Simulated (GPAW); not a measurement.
# Li K ELNES/XANES of Li on a Na site in NaTaO3 from DFT, part 2 of 3

What would an atomic-resolution core-loss or X-ray measurement see at and around this defect? System: Li on a Na site in NaTaO3.

GPAW 26.7.0; X-ray absorption from dipole matrix elements to empty bands, plane-wave PAW PBE.

So far. Step 3 (Ground state of the crystal): The mesh shows a gap of 2.32 eV. The excited electron is kept all the same, which keeps the cell neutral.

**5. Spectrum with XCH, Li atom 5**

The holes are 6.8 Å apart. In GPAW the data set carries the hole's charge, so charge=0 means a charged cell and charge=-1 a neutral one. The excited electron is kept in the cell, where it fills the lowest empty states and screens the hole. After the field has converged, empty bands are computed with the density fixed and the dipole matrix elements are summed.

The absorber has 1 O at 2.09 Å, 1 O at 2.17 Å, 1 O at 2.39 Å and 1 O at 2.47 Å (distorted square planar; the defect atom itself).

Input file xas.py:

```python
import numpy as np
from ase import Atoms
from ase.parallel import parprint, paropen
from gpaw import GPAW, PW, FermiDirac, Mixer, MixerDif, setup_paths
from gpaw.test import gen
setup_paths.insert(0, '.')
gen('Li', name='fch1s', xcname='PBE', corehole=(1, 0, 1), write_xml=True)
from gpaw.mpi import world
world.barrier()

atoms = Atoms('Ta4LiNa3O12',
    cell=[[5.5503, 0, 3.9335],
     [0, 5.5503, 3.9335],
     [0, -5.5503, 3.9335]],
    scaled_positions=[[0.5039057, 0.9961724, 0.5036049],
     [0.5056511, 0.4920981, 0.997882],
     [0.00893, 0.9964645, 0.9993163],
     [0.0080401, 0.4930088, 0.495674],
     [0.521987, 0.0073491, 0.0159062],
     [0.5072675, 0.4937851, 0.4970007],
     [0.0015328, 0.4994993, 0.9994925],
     [0.0064279, 0.9946248, 0.4961305],
     [0.7891661, 0.9639628, 0.2543051],
     [0.7918777, 0.4485045, 0.7416521],
     [0.7006035, 0.7959104, 0.5883756],
     [0.6988084, 0.2062034, 0.0012905],
     [0.1997073, 0.0414562, 0.742348],
     [0.2010168, 0.5521009, 0.2545263],
     [0.2946417, 0.2063267, 0.4049898],
     [0.2917547, 0.7944562, 0.9967684],
     [0.4523101, 0.2973332, 0.7466244],
     [0.5363697, 0.7093274, 0.2504801],
     [0.9472753, 0.297432, 0.2525407],
     [0.0381438, 0.7099643, 0.7491986]],
    pbc=True)
atoms.calc = calc = GPAW(legacy_gpaw=True, mode=PW(450, force_complex_dtype=True), xc='PBE', setups={4: 'fch1s'},
    kpts={'size': (2, 2, 2), 'gamma': True}, occupations=FermiDirac(0.04),
    charge=-1, mixer=Mixer(0.1, 5, 50), maxiter=150,
    convergence={'density': 0.0001, 'eigenstates': 1e-6}, txt='scf.txt')
energy = atoms.get_potential_energy() + calc.get_reference_energy()
ef = calc.get_fermi_level()
out = dict(energy=energy, fermi=ef, forces=atoms.get_forces().tolist())
parprint(f'all-electron energy {energy:.4f} eV, Fermi level {ef:.4f} eV')
ev = np.array([[calc.get_eigenvalues(k, s) for k in range(len(calc.get_ibz_k_points()))] for s in range(calc.get_number_of_spins())])
out['homo'], out['lumo'], out['counts'] = ev[ev < ef].max(), ev[ev > ef].min(), sorted(set((ev < ef).sum((0, 2)).tolist()))
out['filled'] = (ev[:, 0] < ef).sum(1).tolist()

from ase.units import Ha
from gpaw.xas import dipole_matrix_elements
nb = int(calc.get_number_of_electrons() / 2) + 135
top, nb = nb, nb + 8 + nb // 12
nscf = calc.fixed_density(kpts={'size': (3, 3, 3), 'gamma': True}, nbands=nb,
    convergence={'bands': top, 'eigenstates': 5e-3}, maxiter=60, txt='nscf.txt')
cell = atoms.cell.array
ops = [cell.T @ U.T @ np.linalg.inv(cell.T) for U in nscf.wfs.kd.symmetry.op_scc]
filled = [73]  # bands filled in the ground state, by spin
E = np.arange(-6, 28, 0.1)
fwhm = np.interp(E, [4, 25], [0.9, 3.5])
Y, X, zero, highest = 0, 0, 1e9, 1e9
for spin in range(nscf.get_number_of_spins()):
    wfs = nscf.wfs
    mine = wfs.bd.get_slice()  # this rank's bands
    A = dipole_matrix_elements(wfs.setups[4])
    eps = np.zeros((wfs.kd.nibzkpts, nb))
    d = np.zeros((3, A.shape[1], wfs.kd.nibzkpts, nb), complex)
    for kpt in wfs.kpt_u:
        if kpt.s == spin and 4 in kpt.P_ani:
            eps[kpt.k, mine] = kpt.eps_n * Ha
            d[:, :, kpt.k, mine] = (kpt.weight * wfs.nspins / 2) ** 0.5 * np.inner(A, kpt.P_ani[4])
    world.sum(eps)
    world.sum(d)
    T = np.einsum('amkn,bmkn->abkn', d, d.conj()).real
    T = sum(np.einsum('ai,ijkn,bj->abkn', R, T, R) for R in ops) / len(ops)
    empty = np.ones_like(eps, bool) & (np.arange(nb) >= filled[spin])
    zero, highest = min(zero, eps[empty].min()), min(highest, eps[:, top - 1].min())
    lines = [(eps, T, empty)] if spin == 0 else lines + [(eps, T, empty)]
for eps, T, empty in lines:
    f = np.einsum('aakn->akn', T).reshape(3, -1)
    x = eps.ravel() - zero
    w = np.interp(x, E, fwhm) / 2.35482
    g = np.exp(-0.5 * ((E[:, None] - x) / w) ** 2) / (w * (2 * np.pi) ** 0.5)
    Y = Y + (f * empty.ravel()) @ g.T
    X = X + (f * ~empty.ravel()) @ g.T
out.update(E=E.round(2).tolist(), xas=Y.tolist(), xes=X.tolist(), zero=zero, valid=highest - zero, nk=len(eps), nb=nb)
for i in range(0, len(E), 10):
    parprint(f'{E[i]:7.2f}', *(f'{v:10.3e}' for v in Y[:, i]))
import json
with paropen('out.json', 'w') as f:
    json.dump(out, f)
```

Run with:

```sh
> OMP_NUM_THREADS=1 mpirun -n 4 gpaw python xas.py
```

Numbers of over 12 decimals in the logs are rounded to 6 here.

Log:

```text
Input parameters:
  charge: -1
  convergence: {density: 0.0001,
                eigenstates: 1e-06}
  kpts: {gamma: True,
         size: (2, 2, 2)}
  maxiter: 150
  mixer: {backend: pulay,
          beta: 0.1,
          method: separate,
          nmaxold: 5,
          weight: 50}
  mode: {ecut: 450.000000,
         force_complex_dtype: True,
         name: pw}
  occupations: {fixmagmom: False,
                name: fermi-dirac,
                width: 0.04}
  setups: {4: fch1s}
  xc: PBE

Initialize ...

[... PAW data sets ...]

Reference energy: -1734570.205694  # eV

Spin-paired calculation

[... convergence settings ...]
Symmetries present (total): 1
  [... symmetry matrices ...]

8 k-points: 2 x 2 x 2 Monkhorst-Pack grid + [1/4,1/4,1/4]
8 k-points in the irreducible part of the Brillouin zone
       k-points in crystal coordinates                weights
   0:     0.00000000    0.00000000    0.00000000          1/8
   1:     0.00000000    0.00000000    0.50000000          1/8
   2:     0.00000000    0.50000000    0.00000000          1/8
   3:     0.00000000    0.50000000    0.50000000          1/8
   4:     0.50000000    0.00000000    0.00000000          1/8
   5:     0.50000000    0.00000000    0.50000000          1/8
   6:     0.50000000    0.50000000    0.00000000          1/8
   7:     0.50000000    0.50000000    0.50000000          1/8

Wave functions: Plane wave expansion
  Cutoff energy: 450.000 eV
  Number of coefficients (min, max): 5170, 5281
  Pulay-stress correction: 0.000000 eV/Ang^3 (de/decut=0.000000)
  Using FFTW library
  Wavefunction extrapolation:
    Improved wavefunction reuse through dual PAW basis

Occupation numbers: Fermi-Dirac:
  width: 0.0400  # eV

Eigensolver
   Davidson(niter=2)

Densities:
  Coarse grid: 35*35*35 grid
  Fine grid: 70*70*70 grid
  Total Charge: 0.000000

Density mixing:
  Method: separate
  Backend: pulay
  Linear mixing parameter: 0.1
  old densities: 5
  Width of damping distribution: 1.1
  Damping of long wavelength oscillations: 50

[... Hamiltonian set-up ...]
Number of atoms: 20
Number of atomic orbitals: 125
Number of bands in calculation: 93
Number of valence electrons: 147
Bands to converge: occupied

... initialized

Initializing position-dependent things.

Density initialized from atomic densities
Creating initial wave functions:
  93 bands from LCAO basis set

                       O
                  TaO
          Ta
           NaO    OO
               Ta
          O     Na     O
        Na   OO
          Ta        O
             O
          O      Li

Atomic positions and initial magnetic moments

Positions:
   0 Ta     2.796828    2.733897    7.881487    ( 0.0000,  0.0000,  0.0000)
   1 Ta     2.806515   -2.807252    7.849815    ( 0.0000,  0.0000,  0.0000)
   2 Ta     0.049564   -0.015828    7.885530    ( 0.0000,  0.0000,  0.0000)
   3 Ta     0.044625   -0.014793    3.920610    ( 0.0000,  0.0000,  0.0000)
   4 Li     2.897184   -0.047494    2.144711    ( 0.0000,  0.0000,  0.0000)
   5 Na     2.815487   -0.017848    5.892593    ( 0.0000,  0.0000,  0.0000)
   6 Na     0.008507   -2.775112    5.902314    ( 0.0000,  0.0000,  0.0000)
[...]
17 O      2.977013    2.546740    5.885213    ( 0.0000,  0.0000,  0.0000)
  18 O      5.257662    0.249160    5.889425    ( 0.0000,  0.0000,  0.0000)
  19 O      0.211710   -0.217762    5.889656    ( 0.0000,  0.0000,  0.0000)

Unit cell:
           periodic     x           y           z      points  spacing
  1. axis:    yes    5.550300    0.000000    3.933500    35     0.1586
  2. axis:    yes    0.000000    5.550300    3.933500    35     0.1588
  3. axis:    yes    0.000000   -5.550300    3.933500    35     0.1588

  Lengths:   6.802812   6.802812   6.802812
  Angles:  109.349566  70.467918  70.467918

Effective grid spacing dv^(1/3) = 0.1781

iter:   1  -174.787085
iter:   2  -165.240689   -0.85  -0.94
iter:   3  -157.900692   -0.15  -1.06
iter:   4  -158.012216   -1.30  -1.40
iter:   5  -158.344766   -1.88  -1.44
iter:   6  -157.994445   -1.31  -1.77
iter:   7  -157.994023   -2.23  -2.34
iter:   8  -157.954565c  -3.17  -2.33
iter:   9  -157.958258c  -3.97  -2.59
iter:  10  -157.946868c  -3.29  -2.60
iter:  11  -157.946958c  -3.77  -3.14
iter:  12  -157.946925c  -4.88  -3.39
iter:  13  -157.946923c  -5.11  -3.48
iter:  14  -157.946936c  -5.52  -3.71
iter:  15  -157.946921c  -6.68c -3.83
iter:  16  -157.946924c  -7.17c -3.91
iter:  17  -157.946922c  -7.15c -4.11c

Converged after 17 iterations.

Dipole moment: (-4.119563, 1.140698, -2.244833) |e|*Ang

Energy contributions relative to reference atoms: (reference = -1734570.205694)

Kinetic:        +80.774849
Potential:     -100.987012
External:        +0.000000
XC:            -137.420936
Entropy (-ST):   -0.019536
Local:           -0.304054
SIC:             +0.000000
--------------------------
Free energy:   -157.956690
Extrapolated:  -157.946922

Showing only first 2 kpts
 Kpt  Band  Eigenvalues  Occupancy
  0    71      3.86033    2.00000
  0    72      4.35586    2.00000
  0    73      6.95684    1.99845
  0    74      7.18033    1.65735

  1    71      3.75749    2.00000
  1    72      3.86307    2.00000
  1    73      8.18730    0.00000
[...]
Fermi level: 7.24338

No gap
No difference between direct/indirect transitions

Forces in eV/Ang:
  0 Ta   -0.45162    0.23467   -0.16635
  1 Ta   -0.81531    0.94668    0.04330
  2 Ta   -0.19839    0.16873   -0.06687
  3 Ta   -0.95856    0.44256   -0.06785
  4 Li    0.17088    0.14677    0.86347
  5 Na   -0.02473   -0.02538    0.06392
  6 Na    0.01139   -0.01581    0.01362
[...]
17 O     0.14355    0.08360    0.07110
 18 O     0.21258    0.01606    0.05199
 19 O    -0.09712   -0.04691    0.02609
Scalar-relativistic atomic PBE calculation for Li (Lithium, Z=3)
Core hole in 1s state (1s occupation: 1.0)
300 radial gridpoints.
|------------------------------------------------|
|------------------------------------------------|
[... the atom generator's iteration count ...]

Energy contributions:
-------------------------
Kinetic:       +4.912696
XC:            -0.957647
Potential:     -8.893459
-------------------------
Total:         -4.938410

state      eigenvalue         ekin         rmax
-----------------------------------------------
1s^1.0 :    -3.159779     4.281063        0.337
2s^1.0 :    -0.455748     0.631633        2.136
2p^0.0 :    -0.371637     0.561325        1.929
-----------------------------------------------
(units: Bohr and Hartree)

Generating PAW setup
Kinetic energy of the core from tauc = 4.281643
Cutoffs:
rc(s)=2.000
rc(p)=2.000
rc(d)=2.000
rc(vbar)=1.800
rc(comp)=2.000
rc(nct)=2.000

Kinetic energy of the core states: 4.281063
Charge: 1.0
Core electrons: 1.0
Valence electrons: 1.0
Pseudo-core charge: 0.037699
Shape function alpha=2.500
Pseudo-electron charge 1.065086
state    eigenvalue         norm
--------------------------------
2s(1) :    -0.455748     1.027388
*s    :     0.544252
2p(0) :    -0.371637     0.945749
*p    :     0.628363
*d    :     0.000000
--------------------------------

Diagonalizing with gridspacing h=0.050

state   all-electron     PAW
-------------------------------
2s:      -0.455748    -0.455768
2p:      -0.371637    -0.371747
*d:                   -0.094387
*f:                   -0.020949
-------------------------------
all-electron energy -1734728.1526 eV, Fermi level 7.2434 eV
[...]
25.00  8.863e-04  8.285e-04  1.080e-03
  26.00  8.900e-04  8.265e-04  1.213e-03
  27.00  9.324e-04  8.701e-04  1.303e-03
```

Wall time 2 min (4 MPI ranks of Intel Xeon Platinum 8488C (Sapphire Rapids), shared host); peak memory 0.53 GiB.

The Li K spectrum, Li atom 5, excited-electron core hole (neutral cell) (energy from the bottom of the conduction band, which holds the excited electron; intensity scaled to a mean of 1 over the first 20 eV):

```tsv
E (eV)	isotropic	ε ∥ x	ε ∥ z
-2.00	0.00	0.00	0.00
-1.25	0.00	0.00	0.00
-0.50	0.00	0.00	0.00
0.25	0.04	0.04	0.03
1.00	0.67	0.80	0.43
1.75	2.88	3.71	1.25
2.50	2.07	2.61	0.95
3.25	1.33	1.38	1.20
4.00	3.86	3.18	5.27
4.75	2.72	2.22	3.76
5.50	1.49	1.25	1.99
6.25	1.19	0.95	1.68
7.00	0.64	0.53	0.89
7.75	0.43	0.36	0.57
8.50	0.40	0.37	0.45
9.25	0.35	0.39	0.27
10.00	0.36	0.42	0.23
10.75	0.39	0.44	0.30
11.50	0.42	0.45	0.35
12.25	0.47	0.50	0.40
13.00	0.55	0.58	0.46
13.75	0.59	0.62	0.48
14.50	0.62	0.65	0.51
15.25	0.72	0.74	0.61
16.00	0.82	0.84	0.71
16.75	0.86	0.89	0.74
17.50	0.83	0.89	0.70
18.25	0.76	0.83	0.63
19.00	0.66	0.73	0.56
19.75	0.56	0.61	0.50
20.50	0.47	0.50	0.42
21.25	0.39	0.42	0.35
22.00	0.34	0.37	0.30
22.75	0.31	0.34	0.28
23.50	0.30	0.31	0.29
24.25	0.29	0.29	0.31
25.00	0.29	0.28	0.34
25.75	0.30	0.28	0.37
26.50	0.32	0.28	0.40
27.25	0.33	0.30	0.41
```

Main maxima below 24 eV (height): 1.8 eV (2.93), 4.2 eV (4.29) and 16.8 eV (0.86). A K edge sees empty p states on the absorber.

The total-energy difference is 60.27 eV. One term is added: -3.34 eV, since the hole is spin-paired here and a spin-polarised one costs that much less in the free atom (computed apart). The photon energy is then 56.93 eV. The tabulated edge of the element is 54.7 eV. The functional leaves an error of a few eV in such absolute values.

**6. Cell without a hole, the energy reference**

The absorbing element, whose data set is made anew, changes for the next run, so it gets a reference energy of its own.

Input file scf.py:

```python
import numpy as np
from ase import Atoms
from ase.parallel import parprint, paropen
from gpaw import GPAW, PW, FermiDirac, Mixer, MixerDif, setup_paths
from gpaw.test import gen
setup_paths.insert(0, '.')
gen('O', name='nch1s', xcname='PBE', corehole=(1, 0, 0), write_xml=True)
from gpaw.mpi import world
world.barrier()

atoms = Atoms('Ta4LiNa3O12',
    cell=[[5.5503, 0, 3.9335],
     [0, 5.5503, 3.9335],
     [0, -5.5503, 3.9335]],
    scaled_positions=[[0.5039057, 0.9961724, 0.5036049],
     [0.5056511, 0.4920981, 0.997882],
     [0.00893, 0.9964645, 0.9993163],
     [0.0080401, 0.4930088, 0.495674],
     [0.521987, 0.0073491, 0.0159062],
     [0.5072675, 0.4937851, 0.4970007],
     [0.0015328, 0.4994993, 0.9994925],
     [0.0064279, 0.9946248, 0.4961305],
     [0.7891661, 0.9639628, 0.2543051],
     [0.7918777, 0.4485045, 0.7416521],
     [0.7006035, 0.7959104, 0.5883756],
     [0.6988084, 0.2062034, 0.0012905],
     [0.1997073, 0.0414562, 0.742348],
     [0.2010168, 0.5521009, 0.2545263],
     [0.2946417, 0.2063267, 0.4049898],
     [0.2917547, 0.7944562, 0.9967684],
     [0.4523101, 0.2973332, 0.7466244],
     [0.5363697, 0.7093274, 0.2504801],
     [0.9472753, 0.297432, 0.2525407],
     [0.0381438, 0.7099643, 0.7491986]],
    pbc=True)
atoms.calc = calc = GPAW(legacy_gpaw=True, mode=PW(450, force_complex_dtype=True), xc='PBE', setups={14: 'nch1s'},
    kpts={'size': (2, 2, 2), 'gamma': True}, occupations=FermiDirac(0.02),
    charge=0, mixer=Mixer(0.1, 5, 50), maxiter=150,
    convergence={'density': 0.0001, 'eigenstates': 1e-6}, txt='scf.txt')
energy = atoms.get_potential_energy() + calc.get_reference_energy()
ef = calc.get_fermi_level()
out = dict(energy=energy, fermi=ef, forces=atoms.get_forces().tolist())
parprint(f'all-electron energy {energy:.4f} eV, Fermi level {ef:.4f} eV')
ev = np.array([[calc.get_eigenvalues(k, s) for k in range(len(calc.get_ibz_k_points()))] for s in range(calc.get_number_of_spins())])
out['homo'], out['lumo'], out['counts'] = ev[ev < ef].max(), ev[ev > ef].min(), sorted(set((ev < ef).sum((0, 2)).tolist()))
out['filled'] = (ev[:, 0] < ef).sum(1).tolist()
import json
with paropen('out.json', 'w') as f:
    json.dump(out, f)
```

Run with:

```sh
> OMP_NUM_THREADS=1 mpirun -n 4 gpaw python scf.py
```

Log:

```text
Input parameters:
  convergence: {density: 0.0001,
                eigenstates: 1e-06}
  kpts: {gamma: True,
         size: (2, 2, 2)}
  maxiter: 150
  mixer: {backend: pulay,
          beta: 0.1,
          method: separate,
          nmaxold: 5,
          weight: 50}
  mode: {ecut: 450.000000,
         force_complex_dtype: True,
         name: pw}
  occupations: {fixmagmom: False,
                name: fermi-dirac,
[...]
2s(2) :    -0.880545     1.081993
*s    :     0.119455
2p(4) :    -0.331818     0.878848
*p    :     0.668182
*d    :     0.000000
--------------------------------

Diagonalizing with gridspacing h=0.050

state   all-electron     PAW
-------------------------------
2s:      -0.880545    -0.881653
2p:      -0.331818    -0.335594
*d:                    0.049820
*f:                    0.077145
-------------------------------
all-electron energy -1734788.4143 eV, Fermi level 4.7155 eV
[key lines of the parts left out:]
Converged after 20 iterations.
Dipole moment: (-4.160334, 0.818654, -1.720987) |e|*Ang
Free energy:   -149.801646
Fermi level: 4.71550
```

The job ended after 42 s (4 MPI ranks; peak memory 0.35 GiB; 2.8 min of CPU time).

Reference energy: -1734788.414 eV with the cores included.

**7. Spectrum with XCH, O atom 15**

The holes are 6.8 Å apart. The excited electron is kept in the cell, where it fills the lowest empty states and screens the hole. After the field has converged, empty bands are computed with the density fixed and the dipole matrix elements are summed.

The absorber has 1 Ta at 1.96 Å, 1 Ta at 2.11 Å and 1 Li at 2.17 Å (distorted T-shaped; 2.2 Å from the defect atom).

Changes to xas.py since step 5:

```diff
@@ -6,3 +6,3 @@
 setup_paths.insert(0, '.')
-gen('Li', name='fch1s', xcname='PBE', corehole=(1, 0, 1), write_xml=True)
+gen('O', name='fch1s', xcname='PBE', corehole=(1, 0, 1), write_xml=True)
 from gpaw.mpi import world
@@ -35,3 +35,3 @@
     pbc=True)
-atoms.calc = calc = GPAW(legacy_gpaw=True, mode=PW(450, force_complex_dtype=True), xc='PBE', setups={4: 'fch1s'},
+atoms.calc = calc = GPAW(legacy_gpaw=True, mode=PW(450, force_complex_dtype=True), xc='PBE', setups={14: 'fch1s'},
     kpts={'size': (2, 2, 2), 'gamma': True}, occupations=FermiDirac(0.04),
@@ -62,3 +62,3 @@
     mine = wfs.bd.get_slice()  # this rank's bands
-    A = dipole_matrix_elements(wfs.setups[4])
+    A = dipole_matrix_elements(wfs.setups[14])
     eps = np.zeros((wfs.kd.nibzkpts, nb))
@@ -66,5 +66,5 @@
     for kpt in wfs.kpt_u:
-        if kpt.s == spin and 4 in kpt.P_ani:
+        if kpt.s == spin and 14 in kpt.P_ani:
             eps[kpt.k, mine] = kpt.eps_n * Ha
-            d[:, :, kpt.k, mine] = (kpt.weight * wfs.nspins / 2) ** 0.5 * np.inner(A, kpt.P_ani[4])
+            d[:, :, kpt.k, mine] = (kpt.weight * wfs.nspins / 2) ** 0.5 * np.inner(A, kpt.P_ani[14])
     world.sum(eps)
```

Run with:

```sh
> OMP_NUM_THREADS=1 mpirun -n 4 gpaw python xas.py
```

Log:

```text
Input parameters:
  charge: -1
  convergence: {density: 0.0001,
                eigenstates: 1e-06}
  kpts: {gamma: True,
         size: (2, 2, 2)}
  maxiter: 150
  mixer: {backend: pulay,
          beta: 0.1,
          method: separate,
          nmaxold: 5,
          weight: 50}
  mode: {ecut: 450.000000,
         force_complex_dtype: True,
         name: pw}
  occupations: {fixmagmom: False,
[...]
*p    :    -0.062351
*d    :     0.000000
--------------------------------

Diagonalizing with gridspacing h=0.050

state   all-electron     PAW
-------------------------------
2s:      -1.608483    -1.609927
2p:      -1.062351    -1.068630
*d:                   -0.061610
*f:                   -0.013338
-------------------------------
all-electron energy -1734249.3298 eV, Fermi level 6.9473 eV
[...]
26.00  3.829e-05  3.963e-05  5.095e-05
  27.00  4.008e-05  4.244e-05  5.058e-05
[key lines of the parts left out:]
Converged after 18 iterations.
Dipole moment: (-4.431291, 0.557357, -2.313355) |e|*Ang
Free energy:   -165.527819
Fermi level: 6.94731
```

It took 1.9 min on 4 MPI ranks; peak memory 0.54 GiB.

The O K spectrum, O atom 15, excited-electron core hole (neutral cell) (energy from the bottom of the conduction band, which holds the excited electron; intensity scaled to a mean of 1 over the first 20 eV):

```tsv
E (eV)	isotropic	ε ∥ x	ε ∥ y	ε ∥ z
-2.0	0.00	0.00	0.00	0.00
-1.0	0.00	0.00	0.00	0.00
0.0	0.10	0.07	0.09	0.14
1.0	1.02	0.71	0.86	1.50
2.0	1.54	1.14	1.30	2.19
3.0	0.38	0.32	0.38	0.44
4.0	0.46	0.51	0.52	0.37
5.0	1.41	1.61	1.63	0.97
6.0	1.89	2.11	2.25	1.30
7.0	2.03	2.57	2.43	1.09
8.0	1.98	2.30	2.41	1.23
9.0	1.60	1.76	1.39	1.65
10.0	1.34	1.49	1.16	1.38
11.0	1.32	1.44	1.45	1.08
12.0	1.05	1.10	1.20	0.85
13.0	0.63	0.67	0.69	0.53
14.0	0.50	0.55	0.50	0.44
15.0	0.43	0.44	0.39	0.46
16.0	0.41	0.38	0.36	0.48
17.0	0.44	0.41	0.42	0.50
18.0	0.51	0.47	0.50	0.57
19.0	0.60	0.53	0.55	0.71
20.0	0.66	0.58	0.58	0.84
21.0	0.70	0.61	0.59	0.92
22.0	0.72	0.62	0.60	0.95
23.0	0.73	0.62	0.61	0.95
24.0	0.72	0.63	0.62	0.92
25.0	0.73	0.64	0.64	0.90
26.0	0.75	0.67	0.69	0.89
27.0	0.77	0.70	0.74	0.88
```

Main maxima below 24 eV (height): 1.8 eV (1.71) and 6.7 eV (2.05). A K edge sees empty p states; the first features are O p mixed into the empty d states of the Ta neighbours, and the broad ones above probably into the cations' higher empty bands.

The total-energy difference is 539.08 eV. One term is added: -8.91 eV, since the hole is spin-paired here and a spin-polarised one costs that much less in the free atom (computed apart). The photon energy is then 530.17 eV. The functional leaves an error of a few eV in such absolute values.

[end of part 2 of 3]

[Banner, clock and machine lines of the logs are left out without a mark of their own.]

[Logs are printed without paths, hosts, clocks, repeated set-up lines and the standing remarks that a program may print on its own settings, such as how far it seeks lower states.]

[Hosts, paths, dates, database ids (printed as entryN), source tags and the programs' standing remarks are cut or masked in the printed files.]

[Lists of maxima count a maximum above −3 eV only where it reaches 4 % of the highest in the window and stands out from its surroundings by 2 % of it (1.5 % where it reaches 55 %); shoulders and weaker maxima are passed over, and of the rest the first, up to two pre-edge ones and the few strongest are named.]
